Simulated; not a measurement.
# Bands by layer and vacuum level of trilayer T-TaS2, part 2 of 4

Aim: the bands that angle-resolved photoemission would see on trilayer T-TaS2, and the vacuum level. The plain 1×1 cell leaves out the charge-density wave that the real sheet forms.

DFT, PBEsol, plane-wave PAW, default files, scalar-relativistic (the session's first sound run).

So far, work function, upper face (eV): step 3 (relaxation) 5.12.

### 4. Bands by layer

This is the main run. States are solved along the surface zone's path and weighed by where they lie along the normal, since photoemission sees the top layers.

Input file input.yaml:

```yaml
crystal:
  lattice:
    - [3.3500000002, 0.0, 0.0]
    - [-1.6750000001, 2.9011851028, 0.0]
    - [0.0, 0.0, 29.65]
  atoms:
    - { symbol: S, position: [0.3333333333, 0.6666666667, 0.7368140301] }
    - { symbol: Ta, position: [0.0, 0.0, 0.6856145868], spin: -0.6 }
    - { symbol: S, position: [0.6666666667, 0.3333333333, 0.6345035085] }
    - { symbol: S, position: [0.3333333333, 0.6666666667, 0.5511527529] }
    - { symbol: Ta, position: [0.0, 0.0, 0.5], spin: 0.6 }
    - { symbol: S, position: [0.6666666667, 0.3333333333, 0.4488472471] }
    - { symbol: S, position: [0.3333333333, 0.6666666667, 0.3654964915] }
    - { symbol: Ta, position: [0.0, 0.0, 0.3143854132], spin: -0.6 }
    - { symbol: S, position: [0.6666666667, 0.3333333333, 0.2631859699] }
magnetization:
  spin_polarized: true
kpoints:
  mp_grid: { grid: [12, 12, 1] }
scf:
  occupations: { method: fermi_dirac, width: 0.02 }
  n_extra_bands: 10
hamiltonian:
  xc: pbesol
  pseudopotentials: { kind: paw }
output:
  forces: true
  write_potential: true
  volumetric_format: []
  efg: { contact_densities: true }
  dos:
    projected: true
    de: 0.05
    e_range: [-30, 12]
    method: { smearing: { sigma: 0.12, scheme: gaussian } }
  eigenstates:
    kpoints:
      - [0.33333333, 0.33333333, 0.0]
      - [0.31666667, 0.31666667, 0.0]
      - [0.3, 0.3, 0.0]
      - [0.28333333, 0.28333333, 0.0]
      - [0.26666667, 0.26666667, 0.0]
      - [0.25, 0.25, 0.0]
      # [... 40 more points ...]
      - [0.36666667, 0.26666667, 0.0]
      - [0.35, 0.3, 0.0]
    e_range: [-8.0, 6.0]
    unfold:
      supercell_matrix: [[1, 0, 0], [0, 1, 0], [0, 0, 1]]
      layers:
        axis: 3
        edges: [0.128279, 0.339941, 0.423244, 0.576756, 0.660058, 0.87172]
```

Run with:

```bash
dft run input.yaml --threads 4 --pin off --max-ram 12288MiB --backend cpu --events-out ev --progress --plain --runs-dir out
```

Numbers of over 12 decimals in the logs are rounded to 6 here.

Output:

```text
[...]
Ta: output.efg is read without spin–orbit coupling, which moves field gradients at and beside such atoms by some per cent and up to a factor of two; PAW files take it under magnetization.noncollinear and magnetization.spin_orbit
[...]
Crystal: 9 atoms, lattice volume = 288.167 Å³
Basis set: ecut = 420 eV, 5703 PW (Γ), exchange–correlation on 48×48×400 points (8 copies of the dense FFT grid, shifted against one another)
Bands: 48, of which v1, the nominal top of the filled ones, is band 38 counted from 1 (37 counted from 0)
Symmetry: 12 space group operations
[...]
k-points: 19 of 144
[...]
Starting moments: Σ|m| = 1.8 μB on 3 of 9 sites
[...]
SCF iter   1: F=—  HF=-34740.442959 eV  |F-HF|=—  |Δ(HF+E_count)|=         —  Δρ=2.00e-2 (↑1.83e-2 ↓2.00e-2)  dr2=4.53e0  dr2_m=1.20e-1  M=-0.037 μB ∫|m|=0.332 μB  β_m=0.30  ethr=3.10e-3  ⟨swp⟩=9.0  Hψ=8659  notcnv=0  defer=5
[...]
SCF iter  12: F=-34738.569539 eV  HF=-34738.569539 eV  |F-HF|=3.42e-10  |Δ(HF+E_count)|=   6.97e-9  Δρ=1.24e-7 (↑1.24e-7 ↓7.79e-8)  dr2=1.31e-10  dr2_m=1.79e-11  M=0.000 μB ∫|m|=0.000 μB  ethr=1.00e-12  ⟨swp⟩=17.0  Hψ=13064  notcnv=0
SCF 1 converged in 12 iterations: F = -34738.569539 eV  dr2 = 1.31e-10
[...]
SCF converged after 12 iterations
Magnetization: 0.0000 μB (37.5000 up, 37.5000 down)
Absolute magnetization: 0.0000 μB (∫|ρ↑−ρ↓|, with the PAW one-centre terms)
[...]
Per-site moments (μB) at R_I (Å): [(-5.452883438238387e-7, 1.014226), (9.85384358055965e-7, 1.013559), (-4.4148644242174705e-7, 1.013559), (-5.92222812882522e-7, 1.013873), (3.030482546101463e-6, 1.013873), (-5.922228128988374e-7, 1.013873), (-4.4148644235666443e-7, 1.013559), (9.853843581116444e-7, 1.013559), (-5.452883438170995e-7, 1.014226)]
Free energy (F): -34738.569539 eV
[...]
Internal energy: -34738.565704 eV  (E = F + TS)
E sigma→0 (E₀):  -34738.567622 eV
Entropy (-TS):   -0.003834 eV (-0.426 meV/atom)
Fermi energy:    4.188186 eV
[...]
--- Forces (eV/Å), atoms counted from 1 ---
  atom   1  S     -0.00000000    -0.00000000     0.15215858
  atom   2  Ta    -0.00000000     0.00000000     0.03218296
  atom   3  S     -0.00000000     0.00000000     0.07769323
  atom   4  S      0.00000000    -0.00000000    -0.03089038
  atom   5  Ta     0.00000000    -0.00000000     0.00000000
  atom   6  S      0.00000000     0.00000000     0.03089038
  atom   7  S      0.00000000    -0.00000000    -0.07769323
  atom   8  Ta    -0.00000000    -0.00000000    -0.03218296
  atom   9  S      0.00000000     0.00000000    -0.15215858
  max |Σ_I F_I| component: 2.78e-17 eV/Å
--- PAW observables at the nuclei: V_zz in 10²¹ V/m², potentials from the cell's mean, atoms counted from 1 ---
  atom   1  S  V_zz =    -1.937858   η = 0.0000   by run symmetry: allowed
            electrostatic potential = -1630.252249 V   contact ρ = 19702.484762 e/Å³   contact ρ_s (e/Å³): all electrons -0.000001, valence -0.000002
  atom   2  Ta V_zz =   -17.730937   η = 0.0000   by run symmetry: allowed
[...]
atom   3  S  V_zz =    -0.412177   η = 0.0000   by run symmetry: allowed
[...]
atom   4  S  V_zz =    -0.558960   η = 0.0000   by run symmetry: allowed
[...]
atom   5  Ta V_zz =   -17.971382   η = 0.0000   by run symmetry: allowed
[...]
atom   6  S  V_zz =    -0.558960   η = 0.0000   by run symmetry: allowed
[...]
atom   7  S  V_zz =    -0.412177   η = 0.0000   by run symmetry: allowed
[...]
atom   8  Ta V_zz =   -17.730937   η = 0.0000   by run symmetry: allowed
[...]
atom   9  S  V_zz =    -1.937858   η = 0.0000   by run symmetry: allowed
[...]
--- Band table (eV; the first three rows and the last of 38) ---
  k-point 0 ↑: bands = [... 34 lower, 3.5458, 3.5458, 4.2579, 4.2579, 4.2728, 4.2728, 4.3211, 4.3211, ... 6 higher]
  k-point 1 ↑: bands = [... 34 lower, 2.9998, 3.1332, 4.2891, 4.3642, 4.3861, 4.7048, 4.7257, 4.7652, ... 6 higher]
  k-point 2 ↑: bands = [... 34 lower, 2.6065, 2.8717, 4.0019, 4.1171, 4.1856, 5.2148, 5.3150, 5.3441, ... 6 higher]
  k-point 18 ↓: bands = [... 34 lower, 0.7533, 1.1229, 5.5180, 5.5264, 5.5264, 5.5479, 5.6093, 5.8494, ... 6 higher]
```

Wall time 67 s (4 threads of Arm Neoverse V1, shared host); peak memory 1.1 GiB; 4.4 min of CPU time.

This step gave:

```yaml
free_energy: -34738.5695 eV
energy_at_zero_smearing: -34738.5676 eV
smearing_term_ts: 0.003834 eV
fermi_energy: 4.188 eV
zero_of_energy: Fermi level
share_of_occupied_states_in_no_projected_shell: 0.0114 of the occupied states in the window
dos_at_the_fermi_level: 4.478 states/eV/cell
work_function_upper_face: 5.145 eV
work_function_lower_face: 5.145 eV
```

A(k,E), total, spin up over k along the path and E. Zero: Fermi level.

Ten even steps from '_' (0.1 eV⁻¹) to '@' (9.2 eV⁻¹), each cell a mean:
```
____..::------::::::::..__..::::::..________::----..________
____--======::..______________________..::==++====++==..____
::==::____..--::..______________....::==**++--::--==++**==::
**==::....____::::::..______....::==**==::__________..::++**
##**==------::::::--::::..::::==**==..__________________--**
__::==++==--====++**++------**==..____________________::::..
______..::--========**@@@@@@**==::________________..::::____
____________________..::==::..::----::..________..::..______
____________________..**%%**::..__..::------------..________
______________..::--****--++**==::........::::::..__________
__________..------++++..__..====++++==========--::__________
______..--==::--++++::......::==::--====--------==--..______
::::====::..--====::....__....::--....::::::::::--++====--::
%%##==--==****==::....::::::....==--::::--::::::::--====**%%
******%%%%++----====++##%%##**====********####******####****
....====--::====------::..::----------::::--========++==::..
::==--::--==++--::::..________::::------::::::::::::::::==::
@@**======++--::::..............::::--==::::::::::----==**@@
==++++++==----::....__________....::::----..________..::====
____..________..........................::--..__..::----..__
____________________............__________..--====--..______
____________________________________________________________
```
Columns: k along the path (Å⁻¹) from 0 to 2.96; rows upwards: E (eV) from -7.7 to 3.49.

A(k,E), total, spin dn over k along the path and E. Zero: Fermi level.

Values in eV⁻¹, 12 rows by 16 columns, each cell a mean:
```
0.5 2.3 3.6 2.6 1.8 1.5 0.6 1.1 1.7 1.1 0.9 2.3 3.6 3.1 1.2 0.4
3.6 2.0 1.1 2.3 2.0 0.8 0.3 0.4 1.2 2.7 4.6 3.6 2.3 2.8 4.7 3.9
4.9 4.0 2.9 2.7 3.3 2.9 2.0 2.6 4.4 3.1 0.8 0.3 0.2 0.3 1.1 4.4
0.4 1.3 2.8 3.2 3.7 5.4 6.6 5.9 2.9 1.0 0.4 0.3 0.2 1.0 2.2 0.6
0.2 0.2 0.3 0.5 0.7 1.8 5.5 3.5 1.5 2.5 2.7 2.3 2.1 2.1 0.4 0.2
0.2 0.3 0.5 1.8 2.9 5.0 2.1 4.0 4.5 3.5 2.8 3.0 3.0 0.8 0.3 0.2
1.1 2.2 2.9 3.0 4.5 2.7 1.3 1.8 3.2 2.7 3.1 2.8 2.9 3.7 2.3 1.2
6.8 5.1 5.5 4.8 3.6 2.9 4.1 3.3 3.6 4.4 4.0 4.0 3.4 4.0 5.4 6.8
2.0 4.4 3.5 3.9 3.3 3.3 2.7 3.2 2.9 3.4 3.4 3.9 4.6 4.5 4.4 2.1
6.4 3.8 4.5 3.5 2.2 1.3 1.1 1.2 1.8 2.7 3.2 2.2 2.2 2.5 3.1 6.2
1.8 2.6 1.5 1.4 1.7 1.4 1.2 1.3 1.6 1.7 2.1 2.5 1.1 1.7 2.8 2.0
0.2 0.2 0.2 0.2 0.2 0.7 1.0 0.9 0.4 0.2 0.2 0.8 2.1 1.6 0.4 0.2
```
Columns: k along the path (Å⁻¹) from 0 to 2.96; rows upwards: E (eV) from -7.7 to 3.49.

A(k,E), top over k along the path and E. Zero: Fermi level.

Values in eV⁻¹, 12 rows by 16 columns, each cell a mean:
```
0.26 1.36 2.09 1.38 0.83 0.62 0.24 0.44 0.86 0.55 0.43 1.27 2.09 1.80 0.66 0.24
1.91 1.11 0.61 1.26 0.96 0.28 0.12 0.17 0.48 1.42 2.59 2.13 1.46 1.74 2.74 2.16
2.70 2.21 1.49 1.26 1.61 1.38 0.79 1.14 2.26 1.67 0.45 0.16 0.12 0.16 0.52 2.38
0.23 0.65 1.46 1.73 1.89 2.73 3.48 3.06 1.44 0.45 0.17 0.12 0.11 0.42 1.11 0.31
0.09 0.10 0.15 0.22 0.32 0.76 2.19 1.45 0.69 1.20 1.24 1.00 0.91 0.97 0.20 0.09
0.09 0.11 0.22 0.76 1.25 2.10 0.85 1.62 1.96 1.54 1.20 1.31 1.33 0.34 0.12 0.09
0.41 0.87 1.16 1.20 1.87 1.12 0.68 0.82 1.31 1.09 1.35 1.27 1.30 1.65 0.95 0.42
3.06 2.39 2.39 1.98 1.51 1.33 1.91 1.54 1.56 1.78 1.56 1.62 1.42 1.65 2.41 3.05
0.91 1.85 1.59 1.81 1.42 1.57 1.32 1.53 1.35 1.58 1.82 1.85 2.07 1.96 1.82 0.95
2.67 1.70 2.01 1.76 1.30 0.70 0.54 0.59 1.00 1.44 1.32 0.91 0.85 1.03 1.31 2.55
0.52 0.77 0.43 0.41 0.63 0.71 0.70 0.70 0.70 0.56 0.75 0.93 0.43 0.65 0.98 0.58
0.07 0.08 0.06 0.06 0.09 0.24 0.32 0.29 0.14 0.07 0.08 0.30 0.79 0.56 0.15 0.08
```
Columns: k along the path (Å⁻¹) from 0 to 2.96; rows upwards: E (eV) from -7.7 to 3.49.

A(k,E), middle over k along the path and E. Zero: Fermi level.

Ten even steps from '_' (0.07 eV⁻¹) to '@' (6.00 eV⁻¹), each cell a mean:
```
______..::::::::::::::......::::....________::----..________
__..--====--::..______________________..::==++====++==..____
--==::____..::::::..____________..::::==++++--::--==++**==--
==--::::..____..::::::______..::::==++==::__________..::++++
##++--::::----::::::::::::::::--++==..________________..--**
__::====--::--==++**++--::::++==..__________________..::::..
______..::--------==**@@@@@@**==::________________..::..____
____________________..::--::....----::..________..::..______
____________________..++##**::..__..::------------..________
______________..::--****--++**==--::......::::::..__________
__________..::::::++==..____--============------::__________
______..----::--++==::______..--::--------------==--..______
::::----::..--====::....____..::::....::........::----==--::
**++==--==**++==::....::::::....====::----::::::::--====++**
++++++**##++--======++##%%##**====******######****++******++
....--==::::==++==----::..::----------::::::----====++==....
..----::::----::::....________..::::--................::--..
%%++------==........................::==::::::::::----==++%%
++++++++++----::..______________....::----::..______..::==++
__......______......__________..........::--..____..----..__
__________________..............__________..--====--..______
____________________________________________________________
```
Columns: k along the path (Å⁻¹) from 0 to 2.96; rows upwards: E (eV) from -7.7 to 3.49.

Peaks of A(k,E) at the labelled points: for each region the eleven nearest the zero at most, each over 6 % of that point's highest, and the highest may be left out; weight and spread sum the levels within three half widths or 0.3 eV, so near peaks share levels. Peaks of the spectral function, the first 40 of 75 rows:

```
point  weight on  E (eV)  A (1/eV)  weight near the peak  rms spread of levels (eV)
    K      total   -5.62     24.34                    18                      0.184
    K      total   -5.34     17.45                    16                      0.155
    K      total   -3.54     21.09                    16                      0.165
    K      total    1.36     22.41                    14                       0.14
    K      total    2.06     10.55                     8                      0.201
    K        top   -5.58     3.275                 3.541                      0.174
    K        top   -5.32     5.453                 3.362                      0.146
    K        top   -3.58     5.221                 3.662                      0.152
    K        top    1.36         6                 4.061                      0.151
    K        top    1.64     4.517                 4.913                      0.264
    K        top    2.04     2.463                 2.352                      0.193
    K     middle   -5.62     8.579                  5.58                      0.165
    K     middle   -3.72     5.121                 4.372                       0.19
    K     middle   -3.46     5.152                 4.475                      0.242
    K     middle   -3.08     2.864                 2.652                      0.178
    K     middle    1.36     7.601                 3.933                      0.079
    K     middle    2.06     4.189                 1.992                      0.128
    Γ      total    -7.1       4.6                     2                          0
    Γ      total   -6.44     4.741                     2                          0
    Γ      total   -5.62      4.71                     2                          0
    Γ      total   -3.94     25.28                    12                      0.027
    Γ      total   -2.44     5.006                     2                          0
    Γ      total   -1.26       7.1                     6                      0.181
    Γ      total   -0.76     19.27                    12                       0.11
    Γ      total     0.1     28.02                    14                      0.058
    Γ      total    0.76     6.737                     4                      0.183
    Γ      total    1.12     5.762                     4                      0.183
    Γ        top    -7.1     0.724                 0.293                          0
    Γ        top   -6.44     1.492                 0.656                          0
    Γ        top   -5.62     1.154                 0.488                          0
    Γ        top   -3.94     6.142                 2.895                      0.023
    Γ        top   -2.44     1.339                 0.553                          0
    Γ        top   -1.28     1.393                 0.879                      0.192
    Γ        top   -0.76     3.901                 2.146                      0.095
    Γ        top    0.08     7.724                 3.849                      0.057
    Γ        top    0.76     1.702                 0.742                       0.16
    Γ     middle    -7.1     1.833                 0.836                          0
    Γ     middle   -5.62     1.721                 0.756                          0
    Γ     middle   -3.92     8.211                 4.556                      0.153
    Γ     middle   -2.44     0.746                 0.234                          0
```

The DOS has structure finer than the step of the table below, so its rows give means over 1 eV, whole bins alone (the curve runs from -16.9 to 3.23 eV). Peaks (eV: height): total -12.9: 11.9, -5.4: 8.85, -3.9: 18.0, -2.6: 8.50; S 3p -5.4: 5.92, -4.8: 4.44, -3.9: 11.2, -2.6: 6.61; Ta 5d -3.9: 5.85, 1.6: 4.00, 2.3: 6.31, 2.8: 6.33; S 3s -12.9: 9.93; Ta 6s -14.3: 0.572, -14.0: 0.557, -13.6: 0.531, 2.8: 0.552.

* holds the states left over by the projection beside any projected weight of its own. Table of DOS by E, zero at the Fermi level; means over each step; values in states/eV/cell:

```
E (eV)  total     S 3p    Ta 5d    S 3s    Ta 6s   Ta 6p*
   -16      0        0        0       0   6.9e-7        0
   -15  0.602   0.0145  0.00261   0.363    0.220  0.00216
   -14   2.69   0.0984    0.174    1.91    0.483   0.0215
   -13   8.56    0.184     1.10    6.93    0.254   0.0774
   -12  0.153  0.00316  0.00526   0.141  0.00116  0.00211
   -11      0        0        0       0        0        0
   -10      0        0        0       0        0        0
    -9      0        0        0       0        0        0
    -8      0        0        0       0        0        0
    -7   1.41    0.855    0.355  0.0367    0.152   0.0136
    -6   5.32     3.56     1.20   0.164    0.319   0.0735
    -5   6.03     4.02     1.43   0.243    0.213    0.121
    -4   11.2     7.02     3.47   0.347    0.101    0.218
    -3   6.39     4.87     1.11   0.210   0.0514    0.154
    -2   4.91     3.97    0.731  0.0838   0.0159    0.112
    -1   1.99     1.01    0.873  0.0407   0.0184   0.0493
     0   3.95     1.07     2.66  0.0614   0.0345    0.122
     1   4.16     1.31     2.65  0.0291   0.0363    0.135
     2   5.38     1.12     3.98  0.0345   0.0796    0.161
```

This run's widths, added to any smearing of the DOS itself: Gaussian 0.3 eV, Lorentzian 0.1 eV plus 0.03 an eV of depth. Intensity against binding energy, zero at the Fermi level; values in % of the maximum within 13 eV:

```
binding energy (eV)  21.2 eV  40.8 eV  1486.7 eV  5950 eV
                 -1    0.751    0.795      0.810    0.695
                  0     24.5     27.5       24.4     22.9
                  1     18.7     20.2       18.6     16.1
                  2     28.7     23.8       27.5     17.8
                  3     37.2     32.2       37.4     26.3
                  4     96.4     96.2       96.5     78.0
                  5     39.2     39.1       39.8     31.5
                  6     33.9     31.6       35.5     28.8
                  7     10.3     9.77       11.1     9.64
                  8     1.20     1.32       1.70     1.51
                  9    0.558    0.815       1.29     1.23
                 10    0.340    0.820       1.60     1.61
                 11    0.233     1.32       3.02     3.14
                 12        -     4.81       12.2     12.8
                 13        -     40.0       95.8      101
                 14        -     11.3       32.4     35.9
                 15        -     2.66       8.86     10.4
                 16        -    0.777       2.10     2.32
```

Maxima picked by a test of local sharpness, so broad peaks and shoulders can be missing; peaks within 0.45 eV of a curve's cut are left out. Valence peaks, by row:

```
photon energy (eV)  binding energy (eV)  height (% of the maximum within 13 eV)  main shell  its share (%)
              21.2                  5.3                                   43.84       Ta 5d          59.73
              21.2                  3.9                                     100       Ta 5d          68.07
              21.2                 2.55                                    42.6        S 3p          52.09
              21.2                 0.25                                   37.47       Ta 5d          88.97
              40.8                 13.1                                   40.66        S 3s          50.56
              40.8                  5.3                                   43.58       Ta 5d          75.15
              40.8                  3.9                                     100       Ta 5d          81.95
              40.8                 2.55                                   36.74       Ta 5d           65.6
              40.8                 0.25                                   42.23       Ta 5d          94.35
              1487                13.05                                   96.59        S 3s          82.33
              1487                 5.35                                   45.09       Ta 5d          55.92
              1487                  3.9                                     100       Ta 5d          66.41
              1487                 2.55                                   42.12       Ta 5d          47.13
              1487                 0.25                                   37.36       Ta 5d          87.21
              5950                13.05                                   101.7        S 3s          82.38
              5950                  5.3                                    35.7       Ta 5d          69.67
              5950                  3.9                                   80.71       Ta 5d          81.08
              5950                 2.55                                   28.93       Ta 5d          67.67
              5950                 0.25                                   34.83       Ta 5d          92.23
```

(Continued in part 3 of 4.)

[Logs are printed without paths, hosts, clocks, repeated set-up lines and the standing remarks that a program may print on its own settings, such as how far it seeks lower states.]

[Hosts, paths, dates, database ids (printed as entryN), source tags and the programs' standing remarks are cut or masked in the printed files.]

[Maps of the electrostatic potential energy from the program leave out the sawtooth potential of an applied field or a dipole correction, so their vacuum need not be flat; work functions include it.]
